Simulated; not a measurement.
**The valence band of Tm as photoemission sees it**

Wanted: projected DOS of Tm, weighted into photoemission and X-ray emission spectra, at several levels of theory.

Main program and level: unnamed code; DFT, PBE, plane-wave PAW, default files, scalar-relativistic, in the first sound run; inputs show where later runs differ.

In doubt: a part-filled 4f shell, where there is one, can sit in one of many states, so energies may not be the lowest and differences between runs may mislead; derivatives with an open 4f shell can jump between states, which bears on forces and vibrations.

**1. The structure**

The structure is hexagonal, space group P6_3/mmc (No. 194). Conventional cell: a = 3.538 Å, b = 3.538 Å, c = 5.555 Å, α = 90.00°, β = 90.00°, γ = 120.00°. Nearest to Tm lie 12 Tm at 3.45 to 3.54 Å.

**2. Self-consistent run, DOS and bands**

The base run gives the projected DOS, from which the spectra are built. The DOS is taken on a denser mesh than the density.

File input.yaml:

```yaml
crystal:
  lattice:
    - [3.5375, 0.0, 0.0]
    - [-1.76875, 3.0635648659, 0.0]
    - [0.0, 0.0, 5.5546]
  atoms:
    - { symbol: Tm, position: [0.6666666667, 0.3333333333, 0.75], spin: 2.0 }
    - { symbol: Tm, position: [0.3333333333, 0.6666666667, 0.25], spin: 2.0 }
magnetization:
  spin_polarized: true
kpoints:
  mp_grid: { grid: [12, 12, 8] }
  band_path:
    path:
      - [[0.0, 0.0, 0.0], [0.5, 0.0, 0.0], [0.333333, 0.333333, 0.0], [0.0, 0.0, 0.0], [0.0, 0.0, 0.5], [0.5, 0.0, 0.5], [0.333333, 0.333333, 0.5], [0.0, 0.0, 0.5]]
      - [[0.5, 0.0, 0.5], [0.5, 0.0, 0.0]]
      - [[0.333333, 0.333333, 0.5], [0.333333, 0.333333, 0.0]]
    npoints: 10
scf:
  occupations: { method: fermi_dirac, width: 0.05 }
  n_extra_bands: 8
hamiltonian:
  xc: pbe
  pseudopotentials: { kind: paw }
output:
  forces: true
  stress: true
  dos:
    projected: true
    de: 0.05
    e_range: [-30, 12]
    nscf_kmesh: { grid: [24, 24, 12] }
  fatbands: true
```

The run is started by

```
$ dft run input.yaml --threads 2 --pin off --max-ram 4096MiB --backend cpu --events-out ev --progress --plain --runs-dir out
```

Numbers of over 12 decimals in the logs are rounded to 6 here.

The log of the run:

```text
Warning: where this run starts from atoms, the 4f shell of Tm (site 0, from 0) starts with a moment of 1.50 μB, by Hund's first rule and in the place of the 2.00 μB that the deck gives it, the electrons of either spin spread evenly over its orbitals. The first iterations hold it so, then one of them chooses the order of the orbitals in the run's own bands; that SCF has its whole band count from the start. From atoms the spins of two such shells start parallel, and a state with them opposed can lie lower; the other sense is tried behind the close alone, where the run goes by scf.lower_state_search: [rest of the remark cut]
Warning: where this run starts from atoms, the 4f shell of Tm (site 1, from 0) starts with a moment of 1.50 μB, by Hund's first rule and in the place of the 2.00 μB that the deck gives it, the electrons of either spin spread evenly over its orbitals. The first iterations hold it so, then one of them chooses the order of the orbitals in the run's own bands; that SCF has its whole band count from the start. From atoms the spins of two such shells start parallel, and a state with them opposed can lie lower; the other sense is tried behind the close alone, where the run goes by scf.lower_state_search: [rest of the remark cut]
Tm: projections on atomic orbitals take those of the free atom [Kr 4d10] 4f13 5s2 5p6 5d0 6s2, of charge +0.00 (hamiltonian.pseudopotentials.projection_atoms); the dataset's partial waves leave at most 2.0e-4 of an orbital's norm unspanned inside its sphere
scf.n_extra_bands = 8 over 23 filled bands (N_el = 46.0): the run solves 31 bands
Engine: dft, aarch64-unknown-linux-gnu
Pseudopotentials: kind: paw
Pseudopotential: Tm, paw, valence charge 23, recommended cutoff 420 eV (normal), Tm.paw
Functional definition: PBE
  parameter kappa = 0.804
  parameter beta = 0.066725
  exchange = pbe_x(kappa = kappa, mu = beta*pi^2/3)
  correlation = pbe_c(beta = beta)
Crystal: 2 atoms, lattice volume = 60.197 Å³
Basis set: ecut = 420 eV, 1141 PW (Γ), exchange–correlation on 48×48×80 points (8 copies of the dense FFT grid, shifted against one another)
Bands: 31, of which v1, the nominal top of the filled ones, is band 23 counted from 1 (22 counted from 0)
Symmetry: 24 space group operations
Space group: P63/mmc (ITA 194), of the structure as read, at distance tolerance 3.9e-5 Å
Magnetic group: BNS 194.263 (UNI 1493), of the structure as read, at distance tolerance 3.9e-5 Å
k-points: 95 of 1152
Non-local potential: Tm, projectors of the file, l = 0: 3, l = 1: 2, l = 2: 2, l = 3: 3
PAW form: soft (Blöchl's): semilocal exchange-correlation on the pseudo side does not see the compensation charge
PAW one-centre angular grid: Tm, 590 points (default); XC on 64 Gauss nodes
Initial density: superposition of atomic densities (chi_scale 0.1, normalization cell)
Initial wavefunctions: pseudopotential atomic-orbital guess
Functional: x = pbe(κ = 0.804, μ = 0.219515), c = pbe(β = 0.066725)
iter 1 solved again at ethr=2.90e-3 eV; its pass at ethr=3.10e-3 eV (dr2=1.33e0 eV) is discarded
SCF iter   1: F=—  HF=-25822.910456 eV  |F-HF|=—  |Δ(HF+E_count)|=         —  Δρ=2.37e-2 (↑2.37e-2 ↓5.65e-3)  dr2=3.22e-1  dr2_m=6.51e-2  M=2.623 μB ∫|m|=2.808 μB  β_m=0.30  ethr=2.90e-3  ⟨swp⟩=1.1  Hψ=33192  notcnv=0
preconditioner: auto → Kerker (q_TF=auto, 2.609 Å⁻¹)  [metal: Δε(μ)=0.000 eV  Ē_g=9.612 eV  σ=0.050 eV  W_gap=0.00  n_scr=22 (ndim 8)  ℏωp=31.0 eV  f_vac=0.000  D(μ)=33.14/eV (n_scr^D=1000)]
spin=Collinear: Kerker preconditioning applied to the charge; magnetization (m = ρ↑ − ρ↓) channel mixes plain (no charge-response kernel on spin).
SCF iter   2: F=—  HF=-25822.938600 eV  |F-HF|=—  |Δ(HF+E_count)|=   2.81e-2  Δρ=1.34e-2 (↑1.34e-2 ↓6.38e-3)  dr2=6.78e-2  dr2_m=4.72e-2  M=2.564 μB ∫|m|=2.791 μB  β_m=0.41  ethr=7.00e-4  ⟨swp⟩=3.0  Hψ=12318  notcnv=0
SCF iter   3: F=—  HF=-25822.895878 eV  |F-HF|=—  |Δ(HF+E_count)|=   4.27e-2  Δρ=8.93e-3 (↑8.93e-3 ↓3.76e-3)  dr2=4.05e-2  dr2_m=1.81e-2  M=2.501 μB ∫|m|=2.800 μB  β_m=0.54  ethr=1.47e-4  ⟨swp⟩=2.6  Hψ=11768  notcnv=0  defer=201
SCF iter   4: F=—  HF=-25823.034602 eV  |F-HF|=—  |Δ(HF+E_count)|=   1.39e-1  Δρ=5.43e-3 (↑1.56e-3 ↓5.43e-3)  dr2=1.18e-2  dr2_m=3.36e-3  M=2.381 μB ∫|m|=2.783 μB  β_m=0.77  ethr=8.80e-5  ⟨swp⟩=2.1  Hψ=10212  notcnv=0  defer=201
SCF iter   5: F=—  HF=-25823.036669 eV  |F-HF|=—  |Δ(HF+E_count)|=   2.07e-3  Δρ=6.36e-3 (↑1.01e-3 ↓6.36e-3)  dr2=2.09e-2  dr2_m=4.54e-3  M=2.299 μB ∫|m|=2.729 μB  β_m=0.61  ethr=2.56e-5  ⟨swp⟩=2.2  Hψ=12161  notcnv=0  defer=201
SCF iter   6: F=—  HF=-25822.891214 eV  |F-HF|=—  |Δ(HF+E_count)|=   1.45e-1  Δρ=8.46e-4 (↑8.46e-4 ↓4.64e-4)  dr2=3.10e-4  dr2_m=1.35e-4  M=2.262 μB ∫|m|=2.687 μB  β_m=0.86  ethr=2.56e-5  ⟨swp⟩=3.2  Hψ=14902  notcnv=0  defer=206
SCF iter   7: F=—  HF=-25822.891527 eV  |F-HF|=—  |Δ(HF+E_count)|=         —  Δρ=9.34e-3 (↑1.69e-3 ↓9.34e-3)  dr2=6.96e-3  dr2_m=1.40e-2  M=2.235 μB ∫|m|=2.769 μB  β_m=0.86  ethr=6.74e-7  ⟨swp⟩=2.7  Hψ=12542  notcnv=0  defer=192
Mixer restart at iter 7: flushing history
SCF iter   8: F=—  HF=-25823.029342 eV  |F-HF|=—  |Δ(HF+E_count)|=         —  Δρ=9.68e-3 (↑1.61e-3 ↓9.68e-3)  dr2=2.53e-2  dr2_m=1.72e-2  M=2.278 μB ∫|m|=2.893 μB  β_m=0.86  ethr=6.74e-7  ⟨swp⟩=4.1  Hψ=17217  notcnv=0  defer=192
[...]
SCF 1 converged in 19 iterations: F = -25823.042850 eV  dr2 = 5.92e-9
  greatest PAW one-centre occupation: 0.997 electrons in one spin orbital (limit 2), on the Tm atom at site 1 (counted from 0), in its partial waves of l = 0
Symmetry: 4 space group operations
k-points: 320 of 1152
[...]
spin=Collinear: Kerker preconditioning applied to the charge; magnetization (m = ρ↑ − ρ↓) channel mixes plain (no charge-response kernel on spin).
[...]
iteration 7: the lowest order of the open f orbitals that was found in this iteration's bands is taken; the next order that was found lies 16 meV over it there
[...]
SCF iter  12: F=—  HF=-25823.057774 eV  |F-HF|=—  |Δ(HF+E_count)|=   7.62e-4  Δρ=9.32e-4 (↑2.48e-4 ↓9.32e-4)  dr2=4.19e-4  dr2_m=7.59e-5  M=2.303 μB ∫|m|=2.904 μB  β_m=0.89  ethr=6.59e-7  ⟨swp⟩=3.1  Hψ=47581  notcnv=0  defer=648
SCF iter  13: F=—  HF=-25823.058512 eV  |F-HF|=—  |Δ(HF+E_count)|=   7.38e-4  Δρ=6.47e-4 (↑2.05e-4 ↓6.47e-4)  dr2=2.59e-4  dr2_m=2.87e-5  M=2.294 μB ∫|m|=2.894 μB  β_m=0.94  ethr=6.59e-7  ⟨swp⟩=2.0  Hψ=34849  notcnv=0  defer=648
SCF iter  14: F=—  HF=-25823.058853 eV  |F-HF|=—  |Δ(HF+E_count)|=   3.41e-4  Δρ=1.83e-4 (↑3.70e-5 ↓1.83e-4)  dr2=2.08e-5  dr2_m=3.38e-6  M=2.287 μB ∫|m|=2.885 μB  β_m=0.97  ethr=5.63e-7  ⟨swp⟩=2.8  Hψ=45071  notcnv=0  defer=648
SCF iter  15: F=—  HF=-25823.058882 eV  |F-HF|=—  |Δ(HF+E_count)|=   2.86e-5  Δρ=2.80e-5 (↑1.01e-5 ↓2.80e-5)  dr2=3.54e-7  dr2_m=8.92e-8  M=2.285 μB ∫|m|=2.880 μB  β_m=0.99  ethr=4.53e-8  ⟨swp⟩=3.1  Hψ=46060  notcnv=0  defer=648
SCF iter  16: F=—  HF=-25823.058883 eV  |F-HF|=—  |Δ(HF+E_count)|=   9.11e-7  Δρ=1.71e-5 (↑2.30e-6 ↓1.71e-5)  dr2=1.01e-7  dr2_m=3.79e-8  M=2.285 μB ∫|m|=2.880 μB  β_m=0.99  ethr=7.69e-10  ⟨swp⟩=2.6  Hψ=40576  notcnv=0  defer=648
SCF iter  17: F=—  HF=-25823.058883 eV  |F-HF|=—  |Δ(HF+E_count)|=   8.82e-7  Δρ=5.91e-6 (↑2.95e-6 ↓5.91e-6)  dr2=1.79e-8  dr2_m=4.51e-9  M=2.285 μB ∫|m|=2.880 μB  β_m=1.00  ethr=2.21e-10  ⟨swp⟩=3.2  Hψ=48436  notcnv=0  defer=648
SCF iter  18: F=—  HF=-25823.058884 eV  |F-HF|=—  |Δ(HF+E_count)|=   3.05e-7  Δρ=4.35e-6 (↑1.04e-6 ↓4.35e-6)  dr2=4.16e-9  dr2_m=2.37e-9  M=2.285 μB ∫|m|=2.880 μB  β_m=1.00  ethr=3.89e-11  ⟨swp⟩=3.0  Hψ=47458  notcnv=0  defer=648
SCF iter  19: F=—  HF=-25823.058884 eV  |F-HF|=—  |Δ(HF+E_count)|=   5.88e-7  Δρ=2.25e-6 (↑1.19e-6 ↓2.25e-6)  dr2=4.27e-9  dr2_m=5.33e-10  M=2.285 μB ∫|m|=2.880 μB  β_m=1.00  ethr=9.04e-12  ⟨swp⟩=4.3  Hψ=62169  notcnv=0  defer=648
SCF iter  20: F=—  HF=-25823.058884 eV  |F-HF|=—  |Δ(HF+E_count)|=   1.64e-8  Δρ=1.77e-6 (↑7.91e-7 ↓1.77e-6)  dr2=1.51e-9  dr2_m=3.63e-10  M=2.285 μB ∫|m|=2.880 μB  β_m=1.00  ethr=9.04e-12  ⟨swp⟩=3.1  Hψ=46110  notcnv=0  defer=648
SCF iter  21: F=-25823.058884 eV  HF=-25823.058884 eV  |F-HF|=5.76e-8  |Δ(HF+E_count)|=   6.73e-9  Δρ=1.16e-5 (↑1.08e-6 ↓1.16e-5)  dr2=5.53e-8  dr2_m=1.68e-8  M=2.285 μB ∫|m|=2.880 μB  ethr=3.29e-12  ⟨swp⟩=9.1  Hψ=89340  notcnv=0
SCF 2 converged in 21 iterations: F = -25823.058884 eV  dr2 = 5.53e-8
NSCF: frozen V_eff on 93 k-points
NSCF: frozen V_eff on 1814 k-points
SCF converged after 21 iterations
Magnetization: 2.2853 μB (24.1426 up, 21.8574 down)
Absolute magnetization: 2.8732 μB (∫|ρ↑−ρ↓|, with the PAW one-centre terms)
Spin contamination: 0.2571 ħ² per cell (⟨S²⟩ above its minimum at these occupations)
Per-site moments (μB) at R_I (Å): [(1.228973, 1.422060), (1.228973, 1.422060)]
Free energy (F): -25823.058884 eV
Harris-Foulkes:  -25823.058884 eV  (|F-HF|=5.76e-8)
Internal energy: -25822.907669 eV  (E = F + TS)
E sigma→0 (E₀):  -25822.983277 eV
Entropy (-TS):   -0.151215 eV (-75.607 meV/atom)
Fermi energy:    12.525021 eV
--- Per-component energies (eV) ---
  E_band       = 64.667175
  E_kinetic    = 712.013641
  E_local      = -12023.933766  (includes V_loc(G=0)·N_el)
  E_nonlocal   = 2974.052129
  E_hartree    = 5043.881790
  E_xc         = -334.993673
  E_vxc        = -394.405588  (∫ρ·V_xc dr)
  E_paw        = -15122.876122  (= ΣΔE_a)
  E_vpaw       = -1290.855992  (= ΣTr[D̂ρ^β])
  E_aug_tail   = 0.000001  (compensation charges beyond the density's cutoff)
  E_ewald      = -7071.051671
  E_smearing   = -0.151215  (= −TS)
  E_closure    = -0.000000  (closes the sum)
  Σ components = -25823.058884   (vs F -25823.058884, Δ=0.00e0)
--- Forces (eV/Å), atoms counted from 1 ---
  atom   1  Tm    -0.01097531    -0.00633660     0.00850875
  atom   2  Tm     0.01097531     0.00633660    -0.00850875
  max |Σ_I F_I| component: 1.73e-18 eV/Å
--- Stress (GPa, compression-positive) ---
        2.669286       0.043354       0.066727
        0.043354       2.619225       0.038525
        0.066768       0.038549       5.126897
  P = ⅓ Tr σ = 3.4718 GPa (34.718 kbar)
--- Band table (eV; the first three rows and the last of 640) ---
  k-point 0 ↑: bands = [... 19 lower, 11.3760, 11.4184, 11.4288, 11.4370, 11.4461, 13.8837, 15.3331, 15.3411, ... 4 higher]
  k-point 1 ↑: bands = [... 19 lower, 11.3801, 11.4197, 11.4243, 11.4403, 11.4504, 13.8424, 15.2608, 15.2687, ... 4 higher]
  k-point 2 ↑: bands = [... 19 lower, 11.3945, 11.4157, 11.4250, 11.4459, 11.4558, 13.8355, 15.1563, 15.1638, ... 4 higher]
  k-point 319 ↓: bands = [... 19 lower, 12.4486, 12.4811, 12.5525, 12.5561, 12.5740, 13.2144, 13.2180, 14.5636, ... 4 higher]
```

It took 6.4 min on 2 threads of Arm Neoverse V1, shared host; peak memory 2.7 GiB; 13 min of CPU time.

This step gave:

| Item | Value |
| --- | --- |
| free energy | -25823.0589 eV |
| energy at zero smearing | -25822.9833 eV |
| smearing term TS | 0.1512 eV |
| Fermi energy | 12.53 eV |
| magnetization | 2.285 μB |
| absolute magnetization | 2.873 μB |
| site moments | 1.229, 1.229 μB |
| symmetry operations | 4 |
| pressure | 3.472 GPa |
| zero of energy | Fermi level |
| share of occupied states in no projected shell | 8.00e-4 of the occupied states in the window |
| DOS at the Fermi level | 24.68 states/eV/cell |

Electronic bands along the path, in eV, zero at the Fermi level; # counts the bands kept:

| point | up #15 | up #16 | up #17 | up #18 | down #13 | down #14 | down #15 | down #16 |
| --- | --- | --- | --- | --- | --- | --- | --- | --- |
| Γ | -1.09 | -1.08 | 1.36 | 2.81 | -0.08 | -0.05 | -0.02 | 0.01 |
| halfway | -1.06 | -0.48 | 0.44 | 1.11 | -0.02 | -0.01 | 0.00 | 0.02 |
| M | -1.05 | -0.81 | -0.33 | 0.39 | 0.00 | 0.01 | 0.05 | 0.05 |
| halfway | -1.00 | -0.44 | -0.23 | 0.23 | 0.00 | 0.01 | 0.04 | 0.06 |
| K | -0.25 | -0.24 | -0.15 | -0.08 | -0.05 | -0.04 | 0.05 | 0.06 |
| halfway | -1.08 | -0.11 | 0.29 | 0.77 | -0.05 | 0.00 | 0.03 | 0.07 |
| Γ | -1.09 | -1.08 | 1.36 | 2.81 | -0.08 | -0.05 | -0.02 | 0.01 |
| halfway | -1.08 | -1.07 | 1.31 | 2.63 | -0.06 | -0.03 | -0.02 | 0.02 |
| A | -1.08 | -1.07 | 1.84 | 1.84 | -0.04 | -0.02 | -0.01 | 0.03 |
| halfway | -1.10 | -1.08 | 1.13 | 1.14 | -0.06 | -0.01 | 0.02 | 0.04 |
| L | -1.12 | -1.11 | 0.77 | 0.78 | -0.04 | 0.03 | 0.03 | 0.05 |
| halfway | -0.94 | -0.91 | 0.96 | 0.97 | -0.05 | 0.01 | 0.05 | 0.07 |
| H | 0.10 | 0.10 | 0.12 | 0.13 | -0.07 | -0.04 | 0.29 | 0.29 |
| halfway | -1.11 | -1.09 | 1.03 | 1.04 | -0.06 | -0.01 | 0.03 | 0.03 |
| A | -1.08 | -1.07 | 1.84 | 1.84 | -0.04 | -0.02 | -0.01 | 0.03 |
| jump to L | -1.12 | -1.11 | 0.77 | 0.78 | -0.04 | 0.03 | 0.03 | 0.05 |
| halfway | -1.07 | -0.92 | 0.25 | 0.41 | -0.03 | 0.01 | 0.05 | 0.05 |
| M | -1.05 | -0.81 | -0.33 | 0.39 | 0.00 | 0.01 | 0.05 | 0.05 |
| jump to H | 0.10 | 0.10 | 0.12 | 0.13 | -0.07 | -0.04 | 0.29 | 0.29 |
| halfway | -0.09 | -0.09 | -0.02 | 0.00 | -0.06 | -0.03 | 0.12 | 0.16 |
| K | -0.25 | -0.24 | -0.15 | -0.08 | -0.05 | -0.04 | 0.05 | 0.06 |

Of the projections kept (Tm s, Tm d, Tm f, not projected), the largest for each band there; the rest of the weight can lie on other orbitals:

| point | up #15 | up #16 | up #17 | up #18 | down #13 | down #14 | down #15 | down #16 |
| --- | --- | --- | --- | --- | --- | --- | --- | --- |
| Γ | Tm f 1.00 | Tm f 1.00 | not projected 1.00 | Tm d 1.00 | Tm f 0.99 | Tm f 0.96 | Tm f 1.00 | Tm f 1.00 |
| M | Tm f 1.00 | Tm d 0.78 | Tm d 0.95 | Tm d 0.70 | Tm f 1.00 | Tm f 0.99 | Tm f 1.00 | Tm f 0.79 |
| K | Tm d 0.84 | Tm d 0.84 | Tm d 0.95 | Tm d 0.94 | Tm f 0.98 | Tm f 0.96 | Tm f 1.00 | Tm f 0.98 |
| Γ | Tm f 1.00 | Tm f 1.00 | not projected 1.00 | Tm d 1.00 | Tm f 0.99 | Tm f 0.96 | Tm f 1.00 | Tm f 1.00 |
| A | Tm f 1.00 | Tm f 1.00 | Tm d 0.62 | Tm d 0.62 | Tm f 0.99 | Tm f 0.99 | Tm f 1.00 | Tm f 1.00 |
| L | Tm f 0.94 | Tm f 1.00 | Tm d 0.87 | Tm d 0.87 | Tm f 0.96 | Tm f 1.00 | Tm f 1.00 | Tm f 0.99 |

The DOS has structure finer than the step of the table below, so its rows give means over 1 eV, whole bins alone (the curve runs from -25.4 to 3.48 eV). Peaks (eV: height): total -23.4: 24.4, -1.6: 34.0, -1.1: 42.8, -0.5: 44.2; Tm 4f -1.6: 32.4, -1.1: 41.6, -0.5: 42.5, 0.0: 21.8; Tm 5d -0.1: 2.63, 0.8: 3.45, 2.0: 3.48, 3.2: 3.13; Tm 6s -1.7: 0.386, 0.8: 0.158, 2.0: 0.344, 2.6: 0.301; Tm 6p* -0.1: 0.123, 0.8: 0.222, 2.1: 0.408.

* holds the states left over by the projection beside any projected weight of its own. DOS against E, zero at the Fermi level; means over each step; values in states/eV/cell:

| E (eV) | total | Tm 4f | Tm 5d | Tm 6s | Tm 6p* | Tm 5p |
| --- | --- | --- | --- | --- | --- | --- |
| -24 | 4.19 | 0.00108 | 0.0981 | 0.0232 | 0 | 4.06 |
| -23 | 7.81 | 0.00183 | 0.0898 | 0.0203 | 0 | 7.70 |
| -22 | 0 | 0 | 0 | 0 | 0 | 0 |
| -21 | 0 | 0 | 0 | 0 | 0 | 0 |
| -20 | 0 | 0 | 0 | 0 | 0 | 0 |
| -19 | 0 | 0 | 0 | 0 | 0 | 0 |
| -18 | 0 | 0 | 0 | 0 | 0 | 0 |
| -17 | 0 | 0 | 0 | 0 | 0 | 0 |
| -16 | 0 | 0 | 0 | 0 | 0 | 0 |
| -15 | 0 | 0 | 0 | 0 | 0 | 0 |
| -14 | 0 | 0 | 0 | 0 | 0 | 0 |
| -13 | 0 | 0 | 0 | 0 | 0 | 0 |
| -12 | 0 | 0 | 0 | 0 | 0 | 0 |
| -11 | 0 | 0 | 0 | 0 | 0 | 0 |
| -10 | 0 | 0 | 0 | 0 | 0 | 0 |
| -9 | 0 | 0 | 0 | 0 | 0 | 0 |
| -8 | 0 | 0 | 0 | 0 | 0 | 0 |
| -7 | 0 | 0 | 0 | 0 | 0 | 0 |
| -6 | 0 | 0 | 0 | 2.1e-6 | 0 | 0 |
| -5 | 0.111 | 0 | 0.00700 | 0.103 | 0.00147 | 0 |
| -4 | 0.306 | 2.1e-4 | 0.0703 | 0.227 | 0.00835 | 0 |
| -3 | 0.533 | 0.00233 | 0.224 | 0.288 | 0.0186 | 0 |
| -2 | 6.07 | 4.90 | 0.789 | 0.340 | 0.0379 | 0 |
| -1 | 15.2 | 13.8 | 1.21 | 0.190 | 0.0461 | 0 |
| 0 | 11.2 | 9.06 | 2.00 | 0.0962 | 0.0822 | 0 |
| 1 | 2.45 | 0.178 | 2.04 | 0.107 | 0.123 | 0 |
| 2 | 3.07 | 0.0429 | 2.64 | 0.198 | 0.190 | 0 |

Simulated valence spectra by photon energy, shown to 13 eV, since a deeper line would dwarf them at some energies; the 100 % can be that line's tail at the edge; this run's widths, added to any smearing of the DOS itself: Gaussian 0.1 eV, Lorentzian 0.05 eV plus 0.03 an eV of depth. Table of intensity by binding energy, zero at the Fermi level; values in % of the maximum within 13 eV:

| binding energy (eV) | 21.2 eV | 150 eV | 1486.7 eV | 5950 eV | 8047.8 eV |
| --- | --- | --- | --- | --- | --- |
| -1.0 | 0.582 | 0.332 | 0.338 | 0.392 | 0.434 |
| -0.5 | 1.38 | 0.780 | 0.790 | 0.863 | 0.916 |
| 0.0 | 50.1 | 31.4 | 31.6 | 32.6 | 33.0 |
| 0.5 | 95.1 | 87.1 | 87.3 | 88.0 | 88.2 |
| 1.0 | 55.5 | 32.1 | 32.4 | 33.8 | 34.5 |
| 1.5 | 64.8 | 52.8 | 53.0 | 54.0 | 54.7 |
| 2.0 | 25.6 | 2.99 | 3.23 | 4.76 | 5.81 |
| 2.5 | 12.5 | 0.719 | 0.857 | 1.88 | 2.65 |
| 3.0 | 7.46 | 0.343 | 0.435 | 1.22 | 1.86 |
| 3.5 | 4.48 | 0.205 | 0.269 | 0.893 | 1.43 |
| 4.0 | 2.49 | 0.137 | 0.181 | 0.676 | 1.13 |
| 4.5 | 1.14 | 0.0987 | 0.127 | 0.504 | 0.861 |
| 5.0 | 0.389 | 0.0737 | 0.0898 | 0.335 | 0.570 |
| 5.5 | 0.169 | 0.0561 | 0.0637 | 0.167 | 0.259 |
| 6.0 | 0.118 | 0.0451 | 0.0517 | 0.141 | 0.217 |
| 6.5 | 0.0903 | 0.0373 | 0.0438 | 0.133 | 0.210 |
| 7.0 | 0.0723 | 0.0314 | 0.0381 | 0.130 | 0.209 |
| 7.5 | 0.0596 | 0.0268 | 0.0338 | 0.131 | 0.213 |
| 8.0 | 0.0501 | 0.0233 | 0.0306 | 0.133 | 0.220 |
| 8.5 | 0.0428 | 0.0205 | 0.0282 | 0.136 | 0.229 |
| 9.0 | 0.0370 | 0.0182 | 0.0264 | 0.142 | 0.240 |
| 9.5 | 0.0324 | 0.0164 | 0.0251 | 0.148 | 0.254 |
| 10.0 | 0.0286 | 0.0148 | 0.0242 | 0.156 | 0.270 |
| 10.5 | 0.0254 | 0.0136 | 0.0236 | 0.166 | 0.288 |
| 11.0 | 0.0227 | 0.0125 | 0.0234 | 0.177 | 0.309 |
| 11.5 | - | 0.0117 | 0.0235 | 0.190 | 0.333 |
| 12.0 | - | 0.0110 | 0.0238 | 0.205 | 0.361 |
| 12.5 | - | 0.0104 | 0.0244 | 0.223 | 0.393 |

Maxima picked by a test of local sharpness, so broad peaks and shoulders can be missing; peaks within 0.45 eV of a curve's cut are left out. Valence peaks, by row:

| photon energy (eV) | binding energy (eV) | height (% of the maximum within 13 eV) | main shell | its share (%) |
| --- | --- | --- | --- | --- |
| 21.2 | 1.6 | 73.84 | Tm 4f | 49.94 |
| 21.2 | 1.15 | 88.74 | Tm 4f | 61.59 |
| 21.2 | 0.5 | 100 | Tm 4f | 52.9 |
| 21.2 | 0.15 | 96.17 | Tm 5d | 78.5 |
| 150 | 1.6 | 67.49 | Tm 4f | 99.96 |
| 150 | 1.15 | 100 | Tm 4f | 99.98 |
| 150 | 0.5 | 96.8 | Tm 4f | 99.97 |
| 150 | 0.1 | 44.39 | Tm 4f | 99.91 |
| 1487 | 23.4 | 10.32 | Tm 5p | 99.52 |
| 1487 | 1.6 | 67.63 | Tm 4f | 99.41 |
| 1487 | 1.15 | 100 | Tm 4f | 99.64 |
| 1487 | 0.5 | 96.93 | Tm 4f | 99.5 |
| 1487 | 0.1 | 44.88 | Tm 4f | 98.49 |
| 5950 | 23.4 | 136.2 | Tm 5p | 99.81 |
| 5950 | 1.6 | 68.5 | Tm 4f | 96.37 |
| 5950 | 1.15 | 100 | Tm 4f | 97.84 |
| 5950 | 0.5 | 97.42 | Tm 4f | 97.21 |
| 5950 | 0.1 | 47.13 | Tm 4f | 92.09 |
| 8048 | 23.4 | 244.1 | Tm 5p | 99.84 |
| 8048 | 1.6 | 69.08 | Tm 4f | 94.54 |
| 8048 | 1.15 | 100 | Tm 4f | 96.78 |
| 8048 | 0.5 | 97.6 | Tm 4f | 95.98 |
| 8048 | 0.1 | 48.22 | Tm 4f | 89.04 |

The spectra weight each projected shell by its atomic cross section (Dirac–Hartree–Slater) and angular factor, for unpolarised light with the analyser at 54.7° from the beam. Broadening, on top of any smearing of the DOS itself: a Gaussian of 0.1 eV and a Lorentzian of 0.05 eV plus 0.03 times the binding energy (full widths), Fermi edge at 77 K. Curves are cut 10 eV under the photon energy, above any shell that the free atom's threshold puts out of reach, or at the lower edge of the window: 11.2 eV at 21.2 eV, 25.4 eV at 150 eV, 25.4 eV at 1486.7 eV, 25.4 eV at 5950 eV and 25.4 eV at 8047.8 eV. A star in tables and legends marks shells that hold the states left over by the projection (0.1 % of the filled ones), a stand-in for orbitals that the files don't project on. Dipole terms alone, which is rough above 3 keV; no background, satellites or final-state effects.

(Continued in part 2 of 3.)

[Logs are printed without paths, hosts, clocks, repeated set-up lines and the standing remarks that a program may print on its own settings, such as how far it seeks lower states.]

[Hosts, paths, dates, database ids (printed as entryN), source tags and the programs' standing remarks are cut or masked in the printed files.]

[Maps of the electrostatic potential energy from the program leave out the sawtooth potential of an applied field or a dipole correction, so their vacuum need not be flat; work functions include it.]

[Peak lists hold at most the 14 tallest peaks of each spectrum; further lines can be left out.]
